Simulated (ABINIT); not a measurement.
BaTe (Fm-3m), treated twice.

The database entry behind the starting cell differs from later determinations by our own check (about 0.2 % short), so it need not match the best structure at ambient conditions.

```xyz
2
Lattice="0.0000 3.4930 3.4930 3.4930 0.0000 3.4930 3.4930 3.4930 0.0000" Properties=species:S:1:pos:R:3 pbc="T T T"
Ba    0.0000    0.0000    0.0000
Te    3.4930    3.4930    3.4930
```

The cell and positions come from the Crystallography Open Database and are kept as given unless a step says otherwise. Spin-orbit coupling is left out unless a run names it.

The first (ABINIT, G0W0 on PBE, norm-conserving files, 2×2×2 mesh, 48 bands, screening to 87.1 eV, Godby-Needs plasmon pole) moved the gap on the mesh from 1.54 eV to 2.60 eV.

What gap does the second give (ABINIT, QSGW on PBE, norm-conserving files, 2×2×2 mesh, 48 bands, screening to 87.1 eV, Godby-Needs plasmon pole, carried to self-consistency)?

2.98 eV, that is +0.38 eV from the first. Updating levels and orbitals weakens the screening, and without vertex terms the gap overshoots.

The 2×2×2 mesh is coarse for this cell, which bears on the long-range parts of exchange and screening.

The norm-conserving file of at least one element keeps a d shell over frozen s and p shells of the same row. Exchange with those shells is missing from the self-energy, an error of 0.3 to 0.9 eV in cases checked, whose sign depends on which edge lies on those atoms.

Measured cost of this study's runs, whether or not they are used above (ABINIT, PBE, BaTe, 2 atoms, cutoff 34 Ha), all on 4 MPI ranks of Arm Neoverse N1, shared host:

| run | k-mesh | bands | screening cutoff | frequencies | runs | wall time |
| --- | --- | --- | --- | --- | --- | --- |
| SCF | 6×6×6 | – | – | – | 1 | 29 s |
| states at fixed density | 2×2×2 | 52 | – | – | 1 | 15 s |
| screening | 2×2×2 | 48 | 3.2 Ha | plasmon pole | 1 | 6.1 s |
| G0W0 self-energy | 2×2×2 | 48 | 3.2 Ha | plasmon pole | 1 | 6.2 s |
| QSGW self-energy, one cycle | 2×2×2 | 48 | 3.2 Ha | plasmon pole | 4 | 13 s each |
| screening, one cycle | 2×2×2 | 48 | 3.2 Ha | plasmon pole | 6 | 4.8 to 5.4 s each |

Each time is that of one step. Some steps read the files of earlier runs, which need not all be listed here.

[Paths, hosts, dates, memory and timing lines, banners, echoed tables and standing remarks are left out of the program output.]

[Logs are printed without paths, hosts, clocks, repeated set-up lines and the standing remarks that a program may print on its own settings, such as how far it seeks lower states.]

[Runs of the session that timed out or met a known fault of the program may be left out.]

[Hosts, paths, dates, database ids (printed as entryN), source tags and the programs' standing remarks are cut or masked in the printed files.]

[G0W0 gaps are taken among the corrected bands and points alone; a level outside them can change the order at an edge.]

[Where the unnamed code stands beside ABINIT at settings called matched, ABINIT's density can come from a denser mesh and the files from another edition; pairs whose starting gaps differed by over 0.03 eV were left out, so agreement reads better than it is.]
